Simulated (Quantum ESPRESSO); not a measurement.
# LiF (Fm-3m): phonons against volume, part 5 of 9

Aim: how the vibrations of LiF shift with volume, and the expansion that follows.

Experimental results on record:
- volume expansion coefficient 99.6 1e-6/K and heat capacity C_P per formula unit 42 J/mol/K near room temperature (given in “High-Throughput Prediction of Finite-Temperature Properties using the Quasi-Harmonic Approximation”, 2016, arXiv:1603.06924)
- volume expansion coefficient 106.5 1e-6/K near room temperature (given in “Descriptors for thermal expansion in solids”, 2017, arXiv:1701.03966)

Quantum ESPRESSO 7.5; DFT PBE+D3(BJ), scalar-relativistic, plane waves, GBRV ultrasoft pseudopotentials.

So far. Step 4 (Self-consistent run): On a basis chosen for the relaxed cell the pressure is -0.004 GPa, small enough for phonons. Step 6 (Born charges and dielectric tensor): The Born charges sum to zero within 0.0030 e; the rest is removed before use. Acoustic frequencies in this log differ from zero by the error of the sum rule, which ph.x does not impose.

### Step 7. A displaced supercell

One atom (for the harmonic constants) or a pair of atoms (for the cubic ones) is moved by a few hundredths of an ångström; the forces on all atoms give a column of force constants. The threshold is tight because the forces are small.

System of this step: LiF. The cell holds 54 atoms: 27 Li and 27 F. Its edges and angles: a = 8.481 Å, b = 8.481 Å, c = 8.481 Å, α = 60.0°, β = 60.0°, γ = 60.0°. It derives from LiF, repeated 3×3×3.

Input file disp-00001.in:

```
&CONTROL
  calculation = 'scf'
  prefix      = 'x'
  outdir      = './tmp'
  pseudo_dir  = './pseudo'
  tprnfor     = .true.
  disk_io     = 'none'
/
&SYSTEM
  ibrav           = 0
  nat             = 54
  ntyp            = 2
  ecutwfc         = 45.0
  ecutrho         = 270.0
  occupations     = 'fixed'
  nbnd            = 137
  vdw_corr        = 'grimme-d3'
  dftd3_version   = 4
  dftd3_threebody = .false.
/
&ELECTRONS
  conv_thr         = 1.0d-11
  mixing_beta      = 0.7
  electron_maxstep = 100
/
ATOMIC_SPECIES
 Li      6.9400  Li.upf
 F      18.9984  F.upf
CELL_PARAMETERS angstrom
     0.000000000    5.997129681    5.997129681
     5.997129681    0.000000000    5.997129681
     5.997129681    5.997129681    0.000000000
ATOMIC_POSITIONS crystal
 Li     0.002358151   0.000000000   0.000000000
 Li     0.333333333   0.000000000   0.000000000
 Li     0.666666667   0.000000000   0.000000000
 Li     0.000000000   0.333333333   0.000000000
 Li     0.333333333   0.333333333   0.000000000
 Li     0.666666667   0.333333333   0.000000000
 Li     0.000000000   0.666666667   0.000000000
 Li     0.333333333   0.666666667   0.000000000
 Li     0.666666667   0.666666667   0.000000000
 Li     0.000000000   0.000000000   0.333333333
 Li     0.333333333   0.000000000   0.333333333
 Li     0.666666667   0.000000000   0.333333333
 Li     0.000000000   0.333333333   0.333333333
 Li     0.333333333   0.333333333   0.333333333
 Li     0.666666667   0.333333333   0.333333333
 Li     0.000000000   0.666666667   0.333333333
 Li     0.333333333   0.666666667   0.333333333
 Li     0.666666667   0.666666667   0.333333333
 Li     0.000000000   0.000000000   0.666666667
 Li     0.333333333   0.000000000   0.666666667
 Li     0.666666667   0.000000000   0.666666667
 Li     0.000000000   0.333333333   0.666666667
 Li     0.333333333   0.333333333   0.666666667
 Li     0.666666667   0.333333333   0.666666667
 Li     0.000000000   0.666666667   0.666666667
 Li     0.333333333   0.666666667   0.666666667
 Li     0.666666667   0.666666667   0.666666667
 F      0.166666667   0.166666667   0.166666667
 F      0.500000000   0.166666667   0.166666667
 F      0.833333333   0.166666667   0.166666667
 F      0.166666667   0.500000000   0.166666667
 F      0.500000000   0.500000000   0.166666667
 F      0.833333333   0.500000000   0.166666667
 F      0.166666667   0.833333333   0.166666667
 F      0.500000000   0.833333333   0.166666667
 F      0.833333333   0.833333333   0.166666667
 F      0.166666667   0.166666667   0.500000000
 F      0.500000000   0.166666667   0.500000000
 F      0.833333333   0.166666667   0.500000000
 F      0.166666667   0.500000000   0.500000000
 F      0.500000000   0.500000000   0.500000000
 F      0.833333333   0.500000000   0.500000000
 F      0.166666667   0.833333333   0.500000000
 F      0.500000000   0.833333333   0.500000000
 F      0.833333333   0.833333333   0.500000000
 F      0.166666667   0.166666667   0.833333333
 F      0.500000000   0.166666667   0.833333333
 F      0.833333333   0.166666667   0.833333333
 F      0.166666667   0.500000000   0.833333333
 F      0.500000000   0.500000000   0.833333333
 F      0.833333333   0.500000000   0.833333333
 F      0.166666667   0.833333333   0.833333333
 F      0.500000000   0.833333333   0.833333333
 F      0.833333333   0.833333333   0.833333333
K_POINTS automatic
 3 3 3 0 0 0
```

The run is started by

```bash
OMP_NUM_THREADS=1 mpirun -n 2 pw.x -nk 2 -in disp-00001.in > disp-00001.out
```

Output:

```text
[banner, memory and clock lines left out]
Program PWSCF v.7.5

     Message from routine setup:
     using ibrav=0 with symmetry is DISCOURAGED, use correct ibrav instead

     G-vector sticks info

     bravais-lattice index     =            0
     lattice parameter (alat)  =      16.0272  a.u.
     unit-cell volume          =    2911.0986 (a.u.)^3
     number of atoms/cell      =           54
     number of atomic types    =            2
     number of electrons       =       270.00
     number of Kohn-Sham states=          137
     kinetic-energy cutoff     =      45.0000  Ry
     charge density cutoff     =     270.0000  Ry
     scf convergence threshold =      1.0E-11
     mixing beta               =       0.7000
     number of iterations used =            8  plain     mixing
     Exchange-correlation=  SLA  PW   PBX  PBC
                           (   1   4   3   4   0   0   0)

     celldm(1)=  16.027187  celldm(2)=   0.000000  celldm(3)=   0.000000
     celldm(4)=   0.000000  celldm(5)=   0.000000  celldm(6)=   0.000000

     crystal axes: (cart. coord. in units of alat)
               a(1) = (   0.000000   0.707107   0.707107 )
               a(2) = (   0.707107   0.000000   0.707107 )
               a(3) = (   0.707107   0.707107   0.000000 )

     reciprocal axes: (cart. coord. in units 2 pi/alat)
               b(1) = ( -0.707107  0.707107  0.707107 )
               b(2) = (  0.707107 -0.707107  0.707107 )
               b(3) = (  0.707107  0.707107 -0.707107 )

     PseudoPot. # 1 for Li read from file:
     ./pseudo/Li.upf
     Pseudo is Ultrasoft, Zval =  3.0
     Using radial grid of  751 points,  5 beta functions with:
                l(1) =   0
                l(2) =   0
                l(3) =   0
                l(4) =   1
                l(5) =   1
     Q(r) pseudized with 10 coefficients,  rinner =    1.150   1.150   1.150

     PseudoPot. # 2 for F  read from file:
     ./pseudo/F.upf
     Pseudo is Ultrasoft, Zval =  7.0
     Using radial grid of  799 points,  4 beta functions with:
                l(1) =   0
                l(2) =   0
                l(3) =   1
                l(4) =   1
     Q(r) pseudized with  8 coefficients,  rinner =    0.950   0.950   0.950

     atomic species   valence    mass     pseudopotential
     Li                3.00     6.94000     Li( 1.00)
     F                 7.00    18.99840     F ( 1.00)

      4 Sym. Ops. (no inversion) found

   Cartesian axes

     site n.     atom                  positions (alat units)
         1        Li     tau(   1) = (   0.0000000   0.0016675   0.0016675  )
         2        Li     tau(   2) = (   0.0000000   0.2357023   0.2357023  )
         3        Li     tau(   3) = (   0.0000000   0.4714045   0.4714045  )
         4        Li     tau(   4) = (   0.2357023   0.0000000   0.2357023  )
         5        Li     tau(   5) = (   0.2357023   0.2357023   0.4714045  )
         6        Li     tau(   6) = (   0.2357023   0.4714045   0.7071068  )
         7        Li     tau(   7) = (   0.4714045   0.0000000   0.4714045  )
         8        Li     tau(   8) = (   0.4714045   0.2357023   0.7071068  )
         9        Li     tau(   9) = (   0.4714045   0.4714045   0.9428090  )
        10        Li     tau(  10) = (   0.2357023   0.2357023   0.0000000  )
        11        Li     tau(  11) = (   0.2357023   0.4714045   0.2357023  )
        12        Li     tau(  12) = (   0.2357023   0.7071068   0.4714045  )
        13        Li     tau(  13) = (   0.4714045   0.2357023   0.2357023  )
        14        Li     tau(  14) = (   0.4714045   0.4714045   0.4714045  )
        15        Li     tau(  15) = (   0.4714045   0.7071068   0.7071068  )
        16        Li     tau(  16) = (   0.7071068   0.2357023   0.4714045  )
[...]
20        Li     tau(  20) = (   0.4714045   0.7071068   0.2357023  )
        21        Li     tau(  21) = (   0.4714045   0.9428090   0.4714045  )
        22        Li     tau(  22) = (   0.7071068   0.4714045   0.2357023  )
        23        Li     tau(  23) = (   0.7071068   0.7071068   0.4714045  )
        24        Li     tau(  24) = (   0.7071068   0.9428090   0.7071068  )
        25        Li     tau(  25) = (   0.9428090   0.4714045   0.4714045  )
        26        Li     tau(  26) = (   0.9428090   0.7071068   0.7071068  )
        27        Li     tau(  27) = (   0.9428090   0.9428090   0.9428090  )
        28        F      tau(  28) = (   0.2357023   0.2357023   0.2357023  )
        29        F      tau(  29) = (   0.2357023   0.4714045   0.4714045  )
        30        F      tau(  30) = (   0.2357023   0.7071068   0.7071068  )
        31        F      tau(  31) = (   0.4714045   0.2357023   0.4714045  )
        32        F      tau(  32) = (   0.4714045   0.4714045   0.7071068  )
        33        F      tau(  33) = (   0.4714045   0.7071068   0.9428090  )
        34        F      tau(  34) = (   0.7071068   0.2357023   0.7071068  )
        35        F      tau(  35) = (   0.7071068   0.4714045   0.9428090  )
        36        F      tau(  36) = (   0.7071068   0.7071068   1.1785113  )
        37        F      tau(  37) = (   0.4714045   0.4714045   0.2357023  )
        38        F      tau(  38) = (   0.4714045   0.7071068   0.4714045  )
        39        F      tau(  39) = (   0.4714045   0.9428090   0.7071068  )
        40        F      tau(  40) = (   0.7071068   0.4714045   0.4714045  )
        41        F      tau(  41) = (   0.7071068   0.7071068   0.7071068  )
        42        F      tau(  42) = (   0.7071068   0.9428090   0.9428090  )
        43        F      tau(  43) = (   0.9428090   0.4714045   0.7071068  )
[...]
47        F      tau(  47) = (   0.7071068   0.9428090   0.4714045  )
        48        F      tau(  48) = (   0.7071068   1.1785113   0.7071068  )
        49        F      tau(  49) = (   0.9428090   0.7071068   0.4714045  )
        50        F      tau(  50) = (   0.9428090   0.9428090   0.7071068  )
        51        F      tau(  51) = (   0.9428090   1.1785113   0.9428090  )
        52        F      tau(  52) = (   1.1785113   0.7071068   0.7071068  )
        53        F      tau(  53) = (   1.1785113   0.9428090   0.9428090  )
        54        F      tau(  54) = (   1.1785113   1.1785113   1.1785113  )

     DFT-D3 Dispersion Correction (no 3-body):
       Reference C6 values for interpolation:

         atom   Coordination number   C6
         Li         0.000          2326.89
         Li         0.987           170.64
         F          0.000            19.38
         F          0.998            14.27

       Values used:

[...]
total energy              =   -1711.55948361 Ry
     estimated scf accuracy    <       0.01784334 Ry

     iteration #  4     ecut=    45.00 Ry     beta= 0.70
     Davidson diagonalization with overlap
     ethr =  6.61E-06,  avg # of iterations =  2.0

     total energy              =   -1711.56210253 Ry
     estimated scf accuracy    <       0.00074944 Ry

     iteration #  5     ecut=    45.00 Ry     beta= 0.70
     Davidson diagonalization with overlap
     ethr =  2.78E-07,  avg # of iterations =  3.0

     total energy              =   -1711.56252178 Ry
     estimated scf accuracy    <       0.00041712 Ry

     iteration #  6     ecut=    45.00 Ry     beta= 0.70
     Davidson diagonalization with overlap
     ethr =  1.54E-07,  avg # of iterations =  2.0

     total energy              =   -1711.56255784 Ry
     estimated scf accuracy    <       0.00003037 Ry

     iteration #  7     ecut=    45.00 Ry     beta= 0.70
     Davidson diagonalization with overlap
     ethr =  1.12E-08,  avg # of iterations =  3.0

     total energy              =   -1711.56257120 Ry
     estimated scf accuracy    <       0.00000195 Ry

     iteration #  8     ecut=    45.00 Ry     beta= 0.70
     Davidson diagonalization with overlap
     ethr =  7.22E-10,  avg # of iterations =  2.5

     total energy              =   -1711.56257083 Ry
     estimated scf accuracy    <       0.00000173 Ry

     iteration #  9     ecut=    45.00 Ry     beta= 0.70
     Davidson diagonalization with overlap
     ethr =  6.41E-10,  avg # of iterations =  2.0

     total energy              =   -1711.56257091 Ry
     estimated scf accuracy    <       0.00000021 Ry

     iteration # 10     ecut=    45.00 Ry     beta= 0.70
     Davidson diagonalization with overlap
     ethr =  7.93E-11,  avg # of iterations =  2.1

     total energy              =   -1711.56257095 Ry
     estimated scf accuracy    <          7.1E-09 Ry

     iteration # 11     ecut=    45.00 Ry     beta= 0.70
     Davidson diagonalization with overlap
     ethr =  2.63E-12,  avg # of iterations =  4.2

     total energy              =   -1711.56257096 Ry
     estimated scf accuracy    <          1.5E-09 Ry

     iteration # 12     ecut=    45.00 Ry     beta= 0.70
     Davidson diagonalization with overlap
     ethr =  5.56E-13,  avg # of iterations =  2.0

     total energy              =   -1711.56257096 Ry
     estimated scf accuracy    <          6.3E-10 Ry

     iteration # 13     ecut=    45.00 Ry     beta= 0.70
     Davidson diagonalization with overlap
     ethr =  2.35E-13,  avg # of iterations =  3.0

     total energy              =   -1711.56257096 Ry
     estimated scf accuracy    <          2.3E-10 Ry

     iteration # 14     ecut=    45.00 Ry     beta= 0.70
     Davidson diagonalization with overlap
     ethr =  1.00E-13,  avg # of iterations =  2.0

     End of self-consistent calculation

          k = 0.0000 0.0000 0.0000 ( 14841 PWs)   bands (ev):

   -39.7763 -39.7327 -39.7314 -39.7288 -39.7283 -39.7282 -39.7273 -39.7251
   -39.7245 -39.7162 -39.7158 -39.7140 -39.7134 -39.7129 -39.7125 -39.7026
   -39.7021 -39.7013 -39.6991 -39.6985 -39.6975 -39.6972 -39.6961 -39.6960
   -39.6937 -39.6930 -39.6898 -18.9826 -18.6642 -18.6566 -18.6558 -18.6544
   -18.6543 -18.6542 -18.6520 -18.6455 -18.4787 -18.4776 -18.4737 -18.4736
   -18.4702 -18.4694 -18.3628 -18.3569 -18.3506 -18.3493 -18.3488 -18.3482
   -18.3481 -18.3474 -18.3471 -18.3457 -18.3378 -18.3316  -1.2188  -1.2185
    -1.2172  -1.2155  -1.2142  -1.2141  -1.1722  -1.1716  -1.1690  -1.1681
    -1.1681  -1.1675  -1.1673  -1.1665  -1.1664  -1.1643  -1.1621  -1.1612
    -0.9700  -0.9692  -0.9661  -0.9658  -0.9658  -0.9655  -0.9621  -0.9619
    -0.7957  -0.7940  -0.7939  -0.7927  -0.7915  -0.7897  -0.7897  -0.7877
    -0.7865  -0.7854  -0.7852  -0.7832   0.2632   0.2643   0.2644   0.2667
     0.2668   0.2674   0.2675   0.2676   0.2684   0.2702   0.2707   0.2716
     0.4569   0.4585   0.4591   0.4597   0.4611   0.4627   0.4627   0.4643
     0.4660   0.4666   0.4670   0.4688   0.8602   0.8630   0.8641   0.8678
     0.8689   0.8692   0.8697   0.8697   0.8700   0.8700   0.8702   0.8707
[...]
11.8834

          k = 0.2357 0.2357-0.2357 ( 14845 PWs)   bands (ev):

[...]
11.4019

          k = 0.4714 0.0000-0.0000 ( 14804 PWs)   bands (ev):

[...]
11.9537

          k =-0.0000-0.4714 0.4714 ( 14861 PWs)   bands (ev):

[...]
11.5248

          k = 0.2357 0.2357 0.2357 ( 14845 PWs)   bands (ev):

[...]
11.4019

          k =-0.0000 0.4714 0.0000 ( 14804 PWs)   bands (ev):

[...]
11.9537

          k =-0.4714-0.0000-0.4714 ( 14861 PWs)   bands (ev):

[...]
11.5247

          k = 0.0000 0.4714 0.4714 ( 14861 PWs)   bands (ev):

[...]
-0.9592  -0.9592  -0.9592  -0.8724  -0.8723  -0.7416  -0.4000  -0.3985
    -0.3756  -0.3756  -0.3755  -0.3739  -0.2259  -0.2258  -0.1289  -0.0517
    -0.0355  -0.0353  -0.0352  -0.0350   0.0763   0.0791   0.0793   0.1026
     0.1026   0.1088   0.1094   0.1102   0.1102   0.1410   0.1414   0.2681
     0.2682   0.2899   0.3556   0.3563   0.3566   0.3566   0.4196   0.4201
     0.4385   0.4389   0.4604   0.4605   0.6161   0.6162   0.6163   0.6165
     0.7139   0.7142   0.7143   0.7146   0.7524   0.7535   0.7786   0.8008
     0.8015   0.8183   0.8185   0.8589   0.8590   0.8820   1.0420  11.1914
    11.5248

     highest occupied, lowest unoccupied level (ev):     1.0491   10.3157

!    total energy              =   -1711.56257096 Ry
     estimated scf accuracy    <          7.3E-12 Ry

     The total energy is the sum of the following terms:
     one-electron contribution =    -714.86822712 Ry
     hartree contribution      =     467.44756102 Ry
     xc contribution           =    -349.54350049 Ry
     ewald contribution        =   -1113.87391096 Ry
     DFT-D3 Dispersion         =      -0.72449340 Ry

     convergence has been achieved in  14 iterations

     Forces acting on atoms (cartesian axes, Ry/au):

     atom    1 type  1   force =    -0.00000000   -0.00221765   -0.00221765
     atom    2 type  1   force =     0.00000000    0.00048322    0.00048322
     atom    3 type  1   force =     0.00000000    0.00047180    0.00047180
     atom    4 type  1   force =     0.00037035   -0.00011485    0.00010724
     atom    5 type  1   force =     0.00000043    0.00007952    0.00008040
     atom    6 type  1   force =    -0.00036815    0.00010905   -0.00011145
     atom    7 type  1   force =     0.00036815   -0.00011145    0.00010905
     atom    8 type  1   force =    -0.00037035    0.00010724   -0.00011485
     atom    9 type  1   force =    -0.00000043    0.00008040    0.00007952
     atom   10 type  1   force =     0.00037035    0.00010724   -0.00011485
     atom   11 type  1   force =     0.00000043    0.00008040    0.00007952
     atom   12 type  1   force =    -0.00036815   -0.00011145    0.00010905
     atom   13 type  1   force =     0.00009553   -0.00001527   -0.00001527
     atom   14 type  1   force =    -0.00009491   -0.00001530   -0.00001530
     atom   15 type  1   force =    -0.00000101    0.00003262    0.00003262
     atom   16 type  1   force =     0.00000000   -0.00026259   -0.00025955
[...]
atom   47 type  2   force =    -0.00000000   -0.00016544   -0.00016650
     atom   48 type  2   force =     0.00000000    0.00017595    0.00032670
     atom   49 type  2   force =    -0.00009679    0.00000526   -0.00006989
     atom   50 type  2   force =     0.00009621   -0.00006904    0.00000510
     atom   51 type  2   force =     0.00000028    0.00006644    0.00006739
     atom   52 type  2   force =     0.00000332    0.00032893    0.00032893
     atom   53 type  2   force =     0.00017138   -0.00010336   -0.00010336
     atom   54 type  2   force =    -0.00016855   -0.00010274   -0.00010274

     Total force =     0.003754     Total SCF correction =     0.000000
     Message from routine punch:
     Nothing written, as per user request (disk_io='none')
```

The job ended after 7.7 min (2 MPI ranks of Arm Neoverse V2, shared host; 15 min of CPU time).

Force (size) by element, in eV/Å:

```csv
element,atoms,mean,spread (r.m.s.),least,largest
Li,27,0.0097,0.0146,0.0012,0.0806
F,27,0.0051,0.0033,0.0010,0.0120
```

The atoms with the largest values:

| atom | x, y, z (Å) | force (eV/Å) |
| --- | --- | --- |
| Li1 | 0.00, 0.01, 0.01 | 0.0000, -0.0570, -0.0570 |
| Li2 | 0.00, 2.00, 2.00 | 0.0000, 0.0124, 0.0124 |
| Li3 | 0.00, 4.00, 4.00 | 0.0000, 0.0121, 0.0121 |
| F52 | 10.00, 6.00, 6.00 | 0.0001, 0.0085, 0.0085 |
| F30 | 2.00, 6.00, 6.00 | -0.0001, 0.0085, 0.0085 |
| F34 | 6.00, 2.00, 6.00 | 0.0000, 0.0063, 0.0085 |
| F46 | 6.00, 6.00, 2.00 | 0.0000, 0.0085, 0.0063 |
| Li4 | 2.00, 0.00, 2.00 | 0.0095, -0.0029, 0.0028 |

At this level the gap is 9.27 eV on the k-mesh of the self-consistent run, which can miss the band edges.

### Step 8. Forces on a displaced cell

One atom (for the harmonic constants) or a pair of atoms (for the cubic ones) is moved by a few hundredths of an ångström; the forces on all atoms give a column of force constants. The threshold is tight because the forces are small.

disp-00002.in, as its differences from disp-00001.in of step 7:

```diff
@@ -33,3 +33,3 @@
 ATOMIC_POSITIONS crystal
- Li     0.002358151   0.000000000   0.000000000
+ Li     0.000000000   0.000000000   0.000000000
  Li     0.333333333   0.000000000   0.000000000
@@ -60,3 +60,3 @@
  Li     0.666666667   0.666666667   0.666666667
- F      0.166666667   0.166666667   0.166666667
+ F      0.169024817   0.166666667   0.166666667
  F      0.500000000   0.166666667   0.166666667
```

The run is started by

```bash
OMP_NUM_THREADS=1 mpirun -n 2 pw.x -nk 2 -in disp-00002.in > disp-00002.out
```

Output:

```text
[banner, memory and clock lines left out]
Program PWSCF v.7.5

     Message from routine setup:
     using ibrav=0 with symmetry is DISCOURAGED, use correct ibrav instead

     G-vector sticks info

     bravais-lattice index     =            0
     lattice parameter (alat)  =      16.0272  a.u.
     unit-cell volume          =    2911.0986 (a.u.)^3
     number of atoms/cell      =           54
     number of atomic types    =            2
     number of electrons       =       270.00
[...]
atom    1 type  1   force =    -0.00016830   -0.00010334   -0.00010334
     atom    2 type  1   force =    -0.00000052    0.00032887    0.00032887
     atom    3 type  1   force =     0.00017163   -0.00010280   -0.00010280
[...]
atom   53 type  2   force =     0.00000074   -0.00000999   -0.00000999
     atom   54 type  2   force =    -0.00005153    0.00000561    0.00000561

     Total force =     0.005153     Total SCF correction =     0.000000
     Message from routine punch:
     Nothing written, as per user request (disk_io='none')
[key lines of the parts left out:]
!    total energy              =   -1711.56254397 Ry
convergence has been achieved in  14 iterations
```

It took 8 min on 2 MPI ranks; 16 min of CPU time.

(Continued in part 6 of 9.)

[Logs are printed without paths, hosts, clocks, repeated set-up lines and the standing remarks that a program may print on its own settings, such as how far it seeks lower states.]

[Hosts, paths, dates, database ids (printed as entryN), source tags and the programs' standing remarks are cut or masked in the printed files.]

[A step with changed settings may run another functional than the one named; its input shows which.]

[Pressures of single members of a volume series are the stress at the run's cutoff; with an incomplete basis they can lie off −dE/dV of the same runs, and they are not shown converged.]
